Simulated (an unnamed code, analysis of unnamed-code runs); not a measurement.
## Na2MoO4 (Fd-3m): Mo_i (6-fold void), q = +2

How does the lattice of Na2MoO4 (Fd-3m) respond to Mo_i (6-fold void) at charge +2, and which states lie at the filling edge? The model is a cell of 56 host atoms with 1 Mo put in.

Method: plane-wave PAW DFT, PBEsol; relaxation and single points of a defect supercell at fixed charge in a uniform background, in the unnamed code.

This is a report of a sequence of runs, with most program output left out.

## 1. The starting structure

The cell holds 57 atoms: 16 Na, 9 Mo and 32 O. Its edges and angles: a = 9.086 Å, b = 9.086 Å, c = 9.086 Å, α = 90.0°, β = 90.0°, γ = 90.0°. It derives from Na2MoO4 (space group Fd-3m). Nearest the centre at fractional (0.397, 0.625, 0.353): Mo57 at 0.00 Å, O36 at 1.98 Å, O54 at 1.98 Å, Mo20 at 1.99 Å, Mo22 at 1.99 Å, O49 at 2.19 Å, O26 at 2.19 Å, O30 at 2.37 Å. The cell carries charge +2.

The host's dielectric constants go in as inputs: 2.94 for the electrons alone, 6.43 with the ions, from a response run on this crystal (DFPT, PBEsol) at that run's own cell.

The cell's shortest repeat is 9.1 Å.

The total moment is held at 2 μB.

## 2. Geometry, PBEsol

Each atom starts 0.05 Å or so off its site in a random direction: a symmetric start keeps its symmetry, and would miss off-centre moves and Jahn–Teller distortions. Forces are taken at the zone centre alone. The cell holds 2 electrons fewer than the neutral one, with a uniform background that keeps it neutral on the whole. The moment is locked at 2 μB to get this spin state; other moments, where tried, are runs of their own.

Input file qp2_M2.relax_smeared/input.yaml:

```yaml
crystal:
  lattice:
    - [9.08595436, 0.0, 0.0]
    - [0.0, 9.08595436, 0.0]
    - [0.0, 0.0, 9.08595436]
  atoms:
    - { symbol: Na, position: [0.125, 0.125, 0.125] }
    - { symbol: Na, position: [0.125, 0.625, 0.625] }
    - { symbol: Na, position: [0.625, 0.125, 0.625] }
    - { symbol: Na, position: [0.625, 0.625, 0.125] }
    - { symbol: Na, position: [0.125, 0.375, 0.375] }
    - { symbol: Na, position: [0.125, 0.875, 0.875] }
    - { symbol: Na, position: [0.625, 0.375, 0.875] }
    - { symbol: Na, position: [0.625, 0.875, 0.375] }
[... 44 atom lines left out ...]
    - { symbol: O, position: [0.36275191, 0.13724809, 0.63724809] }
    - { symbol: O, position: [0.36275191, 0.63724809, 0.13724809] }
    - { symbol: O, position: [0.86275191, 0.13724809, 0.13724809] }
    - { symbol: O, position: [0.86275191, 0.63724809, 0.63724809] }
  supercell: [1, 1, 1]
  defects:
    - { interstitial: { symbol: Mo, position: [0.397476, 0.625, 0.352524] } }
total_charge: 2
basis:
  ecutwfc: 420
  xc_grid: 2
hamiltonian:
  xc: pbesol
  pseudopotentials: { kind: paw, paw: { folder: soft_1 }, xc_functional: pbe }
kpoints:
  mp_grid: { grid: [1, 1, 1] }
magnetization:
  spin_polarized: true
  initial_magnetization: 2
  spin_locking: { lock_magnetization: hard }
scf:
  occupations: { method: fermi_dirac, width: 0.01 }
  max_iter: 80
output:
  forces: true
  charged_corrections: { epsilon: 2.94, static_epsilon: 6.43 }
relax:
  f_tol: 0.01
  max_steps: 80
  random_displacement: { amplitude: 0.05, seed: 6601 }
checkpoint:
  write: "../qp2_M2.relax_smeared.run"
  compress: false
  write_wavefunctions: true
  write_every: 100000
```

On the command line:

```sh
dft run input.yaml --threads 4 --pin off --max-ram 11304MiB --backend cpu --events-out ev --progress --plain --runs-dir out
```

Run time: 5.2 min. Hardware: 4 threads of Arm Neoverse V1, shared host; peak memory 1.6 GiB.

The steps of the relaxation (22 of 27):

```
step  energy less that of the first step (eV)  largest force component (eV/Å)
   1                                   0.0000                         17.0565
   2                                  -5.5757                          4.3190
   3                                  -8.5846                          1.1585
   5                                  -9.6948                          0.9753
   6                                 -10.0264                          0.1867
   7                                 -10.0533                          0.3178
   8                                 -10.0812                          0.7829
  10                                 -10.3010                          1.1535
  11                                 -10.4524                          0.8449
  12                                 -10.5747                          0.5107
  13                                 -10.7015                          0.7449
  15                                 -11.0163                          0.9409
  16                                 -11.2540                          0.8890
  17                                 -11.5316                          0.8400
  18                                 -11.7222                          0.9051
  20                                 -12.0693                          0.2776
  21                                 -12.0517                          0.4504
  22                                 -12.1073                          0.2660
  23                                 -12.0090                          1.0218
  25                                 -12.1128                          0.0709
  26                                 -12.1149                          0.0149
  27                                 -12.1150                          0.0075
```

Relaxation steps 5, 21, 23, 25 were tried and not accepted.

The atoms that moved most (Å, from the sites as typed, ahead of the random displacement, the mean shift of all atoms taken out):

```
atom      dx      dy      dz  length
Mo22  -0.653   0.911   0.412   1.194
 O33   0.267  -0.481  -0.057   0.553
Mo57  -0.272   0.166  -0.432   0.537
 O49  -0.137   0.452  -0.001   0.472
 O54   0.330  -0.268  -0.134   0.446
Mo20  -0.005   0.016   0.407   0.407
 O36  -0.374   0.137   0.026   0.399
 Na4   0.243  -0.072  -0.229   0.342
```

The largest force component ends at 0.0075 eV/Å, within the tolerance of 0.01 eV/Å. The energy fell by 12.11 eV, counted from the randomly displaced start.

Neighbours of Mo57 at the end:

```
atom  distance (Å)
 O54         1.713
 O42         1.962
 O26         1.985
 O36         2.013
 O49         2.018
Mo22         2.551
Mo20         2.799
 O30         2.995
```

## 3. Levels and charges at this geometry

This run also reports how far each state near the gap is spread, and the spin density at the nuclei.

Input file qp2_M2.point/input.yaml:

```yaml
crystal:
  checkpoint: "../qp2_M2.relax_smeared.run"
  host: checkpoint
total_charge: 2
basis:
  ecutwfc: 420
  xc_grid: 2
hamiltonian:
  xc: pbesol
  pseudopotentials: { kind: paw, paw: { folder: soft_1 }, xc_functional: pbe }
kpoints:
  mp_grid: { grid: [1, 1, 1] }
magnetization:
  spin_polarized: true
  initial_magnetization: 2
  spin_locking: { lock_magnetization: hard }
scf:
  occupations: { method: fermi_dirac, width: 0.01 }
  max_iter: 80
output:
  forces: true
  eigenvalues: true
  charged_corrections:
    epsilon: 2.94
    static_epsilon: 6.43
    defect_position: [0.397476, 0.625, 0.352524]
  eigenstates: { localisation: true }
  populations: true
  efg: {}
  band_densities: [{ bands: [v1, v1] }, { bands: [c1, c1] }]
  write_density: true
  write_potential: true
  volumetric_format: npy
  elf: true
checkpoint:
  read: "../qp2_M2.relax_smeared.run"
  write: "../qp2_M2.point.run"
  compress: false
  write_wavefunctions: false
  write_every: 100000
```

The job ended after 16 s (4 threads; peak memory 1.4 GiB).

States next to the filling edge at the first k-point, on the run's own zero (eigenstates.tsv). The participation number counts the atoms that a state is spread over, of 57; bands count from 0.

| spin | band | energy (eV) | occupation | participation | largest share on | share |
| --- | --- | --- | --- | --- | --- | --- |
| down | 223 | 4.620 | 1.00 | 18.5 | O35 | 0.12 |
| down | 224 | 4.636 | 1.00 | 18.0 | O51 | 0.11 |
| down | 225 | 4.678 | 1.00 | 14.0 | O51 | 0.13 |
| down | 226 | 4.694 | 1.00 | 11.9 | O35 | 0.18 |
| down | 227 | 4.699 | 1.00 | 16.2 | O51 | 0.13 |
| down | 228 | 6.099 | 1.00 | 4.8 | Mo57 | 0.33 |
| down | 229 | 7.862 | 0.00 | 5.4 | Mo22 | 0.38 |
| down | 230 | 8.078 | 0.00 | 3.9 | Mo20 | 0.47 |
| down | 231 | 8.453 | 0.00 | 8.1 | Mo17 | 0.24 |
| down | 232 | 8.609 | 0.00 | 8.1 | Mo57 | 0.20 |
| down | 233 | 8.648 | 0.00 | 7.2 | Mo17 | 0.31 |
| up | 225 | 4.673 | 1.00 | 14.9 | O51 | 0.12 |
| up | 226 | 4.688 | 1.00 | 16.0 | O35 | 0.11 |
| up | 227 | 4.694 | 1.00 | 12.8 | O51 | 0.18 |
| up | 228 | 5.948 | 1.00 | 5.0 | Mo57 | 0.30 |
| up | 229 | 7.131 | 1.00 | 4.6 | Mo22 | 0.43 |
| up | 230 | 7.214 | 1.00 | 3.6 | Mo20 | 0.50 |
| up | 231 | 8.320 | 0.00 | 8.6 | Mo22 | 0.23 |
| up | 232 | 8.417 | 0.00 | 4.9 | Mo20 | 0.41 |
| up | 233 | 8.524 | 0.00 | 4.0 | Mo17 | 0.46 |
| up | 234 | 8.669 | 0.00 | 7.2 | Mo57 | 0.29 |
| up | 235 | 8.861 | 0.00 | 7.1 | Mo57 | 0.29 |

Under PBEsol at the zone centre alone, the highest filled state is spin up, spread over 4 of 57 atoms, and the lowest empty one, 0.65 eV above it, is spin down, spread over 5 of 57 atoms.

Löwdin populations of the atoms near the centre, and their excess over far atoms of the same element, which can also hold differences between inequivalent host sites (the log counts sites from 0):

```csv
atom,distance from the centre (Å),electrons,excess
Mo57,0.53,12.643,0.226
O36,1.62,6.664,-0.020
O49,1.75,6.673,-0.012
O54,2.09,6.530,-0.154
O26,2.09,6.639,-0.046
O42,2.18,6.615,-0.070
Mo20,2.27,12.585,0.169
O30,2.56,6.640,-0.044
```

The largest moments in the atoms' spheres: Mo20 0.33, Mo22 0.27, O52 0.06, O36 0.04, O46 0.04, O49 0.04 μB.

Isotropic hyperfine couplings from the contact spin densities (Fermi contact term with core polarisation, no dipolar part), the largest:

| atom | isotope | distance from the centre (Å) | contact spin density (e/Å³) | A (MHz) |
| --- | --- | --- | --- | --- |
| Mo22 | 95Mo | 2.90 | 3.34 | -72.4 |
| Mo20 | 95Mo | 2.27 | 2.48 | -53.7 |
| Mo57 | 95Mo | 0.53 | 0.769 | -16.7 |
| O52 | 17O | 5.01 | 0.199 | -9.0 |
| O36 | 17O | 1.62 | 0.121 | -5.4 |
| O49 | 17O | 1.75 | 0.0835 | -3.7 |
| O31 | 17O | 6.76 | 0.0768 | -3.4 |
| Mo17 | 95Mo | 5.06 | -0.154 | 3.3 |
| O38 | 17O | 4.25 | 0.0708 | -3.2 |
| O26 | 17O | 2.09 | 0.0438 | -2.0 |

Spin density in the ac plane at fractional y = 0.625, through the centre, with atoms of Na and O and Mo within 0.45 Å of it.

Ten even steps from '0' (-3.19 × 1e-2 e/Å³) to '9' (7.57 × 1e-2 e/Å³), each cell a mean:
```
2222222222222222222222222
2222222222222223332222222
2222222222222223322222222
2222222222222223332222222
2222222222222223332222222
2222222222222222222222222
2222222222222333332222222
2222222221123333333233332
2222222210023444333233333
2222222221134776433233332
2222222222235996433233222
2233323333333664332222222
2333333333333223222222222
2335432334432258433222222
2349723336533798433222222
2334433334324862333222222
2222444434334532222222222
2223333346434333222222222
2222333334333333222222222
2222233334323332222222222
2222222347633222222222222
2222222334433222222222222
2222222232333222222222222
2222222222233222222222222
```
Columns run along a (9.1 Å), rows up along c (9.1 Å). Atoms in or near the plane, at fractional coordinates: Na at (0.12, 0.64), Na at (0.65, 0.10), Na at (0.37, 0.88), Na at (0.86, 0.38), O at (0.38, 0.63), O at (0.90, 0.12), O at (0.12, 0.89), O at (0.57, 0.39), O at (0.16, 0.36), O at (0.64, 0.85), O at (0.40, 0.12), O at (0.86, 0.63), Mo at (0.37, 0.31).

Valence density in the ac plane at fractional y = 0.625, through the centre, with atoms of Na and O and Mo within 0.45 Å of it. It is the smooth field of the valence electrons, not physical close to the nuclei.

Ten steps, logarithmic in the rise over the least value, from '_' (0 e/Å³) to '@' (19 e/Å³), each cell a mean:
```
::--====--..____..::..________......__________....
::==**##++::__..**##**::__..::--==::..__________..
::==####**--..--%%@@%%==__..==****++::____________
..--++**==::__::**%%##--__::++####**--..__________
__..::--::..____::==--..__..==****++--..__________
____....________......______::------::::......____
__..::--::____..::----::______......::::------..__
__--##%%++..__::++****--..__________..::==**++--..
..==@@@@##::..--**####==::..________..--**####++::
__--####++..__::++****==::....________::++****==..
____::::..____..::----::::::..________..--==--::..
________________........::::::..________......____
______......______......::--==--::______......____
____::====--......::::::--++##**--..__..==##**::__
__..==**##++----==++==--==**####==..__::##@@@@++__
__..==**##++--==**##**==--++**++--..__..**%%%%==__
__..--++++==--++######++::----::..______::==--..__
____..::::::::==**##**==......____________....____
____________..::==++==--..______________..::::::..
..____________..--++**==::____::==--..__::==++++--
::____________..==####**--..::**%%##::..--**####==
::..__________..==**##++::..--%%@@%%--..--++##**==
::..____________::====--..__..++##**::__..--====--
::::::....________......______..::..______..::::::
```
Columns run along a (9.1 Å), rows up along c (9.1 Å). Atoms in or near the plane, at fractional coordinates: Na at (0.12, 0.64), Na at (0.65, 0.10), Na at (0.37, 0.88), Na at (0.86, 0.38), O at (0.38, 0.63), O at (0.90, 0.12), O at (0.12, 0.89), O at (0.57, 0.39), O at (0.16, 0.36), O at (0.64, 0.85), O at (0.40, 0.12), O at (0.86, 0.63), Mo at (0.37, 0.31).

Electrostatic potential energy in the ac plane at fractional y = 0.625, through the centre, with atoms of Na and O and Mo within 0.45 Å of it. With pseudopotentials it is smooth inside the atoms' cores, unlike the true potential.

Values in eV, 13 rows by 16 columns, each cell a mean:
```
  3 -12 -11   8   8 -10 -16   5  10   8   5   9  11  11   9   5
  6 -27 -29   4   4 -44 -57  -5   9 -15 -32  -4   9   9  10  10
 11   6   5  10   8  -2  -6   7  10  -6 -21  -3   3   7  10  11
  8  -3  -5   7   9   4  -1   9  11  10   7   2   1   0   4  11
  3 -47 -53  -3   7 -23 -35  -5   7   8   8   7   2 -30 -29   6
  7 -11 -14   5   9  -2 -12  -1   1   6   9  10   9  -9  -8   9
  9   9   9  10  10   8   6   3   1   2   9  11   9   6   6   9
 10   5 -14  -5   3 -10 -12   1 -20 -34  -4   9   0 -40 -35   4
 10  -1 -30 -19 -14 -53 -55 -19  -9 -18   3   9   0 -37 -32   4
 11  11   6   6 -10 -46 -49 -15   7   9   9   9   8   6   7  10
 11  11  11  10   6  -8 -25  -5   8   3 -10   0   8   2 -14   0
  7   8  10  11  11  -8 -33 -13   8 -18 -60 -31   7  -9 -34 -15
  1   5  10  11  11   8   2   7   9   1 -17  -3   9   9   1   2
```
Columns run along a (9.1 Å; values clipped at the 3rd and 97th percentile), rows up along c (9.1 Å). Atoms in or near the plane, at fractional coordinates: Na at (0.12, 0.64), Na at (0.65, 0.10), Na at (0.37, 0.88), Na at (0.86, 0.38), O at (0.38, 0.63), O at (0.90, 0.12), O at (0.12, 0.89), O at (0.57, 0.39), O at (0.16, 0.36), O at (0.64, 0.85), O at (0.40, 0.12), O at (0.86, 0.63), Mo at (0.37, 0.31).

## 4. A twin run

A result that moves with a numerical setting isn't converged in it, so settings are changed against the first run's last step.

Input file qp2_M2.try0/input.yaml:

```yaml
crystal:
  lattice:
    - [9.08595436, 0.0, 0.0]
    - [0.0, 9.08595436, 0.0]
    - [0.0, 0.0, 9.08595436]
  atoms:
    - { symbol: Na, position: [0.122016, 0.14197701, 0.10467487] }
    - { symbol: Na, position: [0.11945512, 0.61361265, 0.63715052] }
[... 1 atom line left out ...]
    - { symbol: Na, position: [0.65238567, 0.61743736, 0.09993147] }
[... 3 atom lines left out ...]
    - { symbol: Na, position: [0.63249502, 0.88607381, 0.37538642] }
    - { symbol: Na, position: [0.38434101, 0.35208743, 0.10044359] }
[... 10 atom lines left out ...]
    - { symbol: Mo, position: [0.50006559, 0.50212496, 0.54495773] }
[... 1 atom line left out ...]
    - { symbol: Mo, position: [0.17871464, 0.85062102, 0.29552572] }
[... 3 atom lines left out ...]
    - { symbol: O, position: [0.3803796, 0.85471958, 0.36001326] }
[... 3 atom lines left out ...]
    - { symbol: O, position: [0.37864353, 0.62413152, 0.63403042] }
[... 5 atom lines left out ...]
    - { symbol: O, position: [0.57216254, 0.62810882, 0.39025956] }
[... 5 atom lines left out ...]
    - { symbol: O, position: [0.1585197, 0.64797381, 0.35687854] }
[... 6 atom lines left out ...]
    - { symbol: O, position: [0.3727083, 0.43732896, 0.38729543] }
[... 4 atom lines left out ...]
    - { symbol: O, position: [0.39962189, 0.60806784, 0.12268692] }
[... 2 atom lines left out ...]
    - { symbol: Mo, position: [0.36815877, 0.64364442, 0.3051825] }
  host:
    repeats: [1, 1, 1]
    atoms:
      - { symbol: Na, position: [0.125, 0.125, 0.125] }
      - { symbol: Na, position: [0.125, 0.625, 0.625] }
      # ... 54 more atoms of the perfect host
total_charge: 2
basis:
  ecutwfc: 420
  xc_grid: 1
hamiltonian:
  xc: pbesol
  pseudopotentials: { kind: paw, paw: { folder: soft_1 }, xc_functional: pbe }
kpoints:
  mp_grid: { grid: [1, 1, 1] }
magnetization:
  spin_polarized: true
  initial_magnetization: 2
  spin_locking: { lock_magnetization: hard }
scf:
  occupations: { method: fermi_dirac, width: 0.01 }
  max_iter: 80
output:
  forces: true
  eigenvalues: true
  charged_corrections:
    epsilon: 2.94
    static_epsilon: 6.43
    defect_position: [0.397476, 0.625, 0.352524]
```

Elapsed: 23 s, on 4 threads; peak memory 1.4 GiB; 88 s of CPU time.

The change under test: basis.xc_grid = 1 (was 2). Keys that steer the run, such as step limits, occupations and the start, can differ too, as the input shows.

The energy moves by -0.001 eV against the sound run on this structure.

## 5. Results

| Item | Value |
| --- | --- |
| charge | +2 |
| total moment | 2.00 μB, locked in the input |
| energy gained in the first finished relaxation of this state as set up | 12.11 eV, from the start as set up |
| largest displacement from the places given at the start | 1.19 Å |
| neighbours of Mo57 | O 1.71, O 1.96, O 1.98, O 2.01, O 2.02, Mo 2.55 Å |
| highest filled state at the first k-point | spin up, spread over 4 of 57 atoms |
| lowest empty state at the first k-point | 0.65 eV above it, spin down, spread over 5 of 57 atoms |
| largest contact hyperfine coupling | -72 MHz (95Mo, Mo22) |

**Reading.** At charge +2 the cell relaxes by 12.11 eV from its start (a figure that depends in part on that start) in its first finished relaxation; after the last one (PBEsol) atoms stand up to 1.19 Å from the places given at the start; at the first k-point the highest filled state is spread over 4 of 57 atoms and the lowest empty one lies 0.65 eV above it. The energy fell by 12.115 eV from the randomly displaced start; against the sites as typed, Mo22 ends farthest off, by 1.19 Å, once the mean shift is taken out. What this leaves open: sampling at the zone centre alone can move energies of charged and open-shell states by tenths of an eV or more in cells of this size; PBEsol makes the gap too small and tends to spread out bound carriers.

[Logs are printed without paths, hosts, clocks, repeated set-up lines and the standing remarks that a program may print on its own settings, such as how far it seeks lower states.]

[Hosts, paths, dates, database ids (printed as entryN), source tags and the programs' standing remarks are cut or masked in the printed files.]

[A defect's name tells the site on which it was built; relaxed atoms can leave that site.]

[For some hosts the program warned that the k-mesh of the response run may be too coarse for force constants and the static dielectric constant; such warnings are not shown here.]
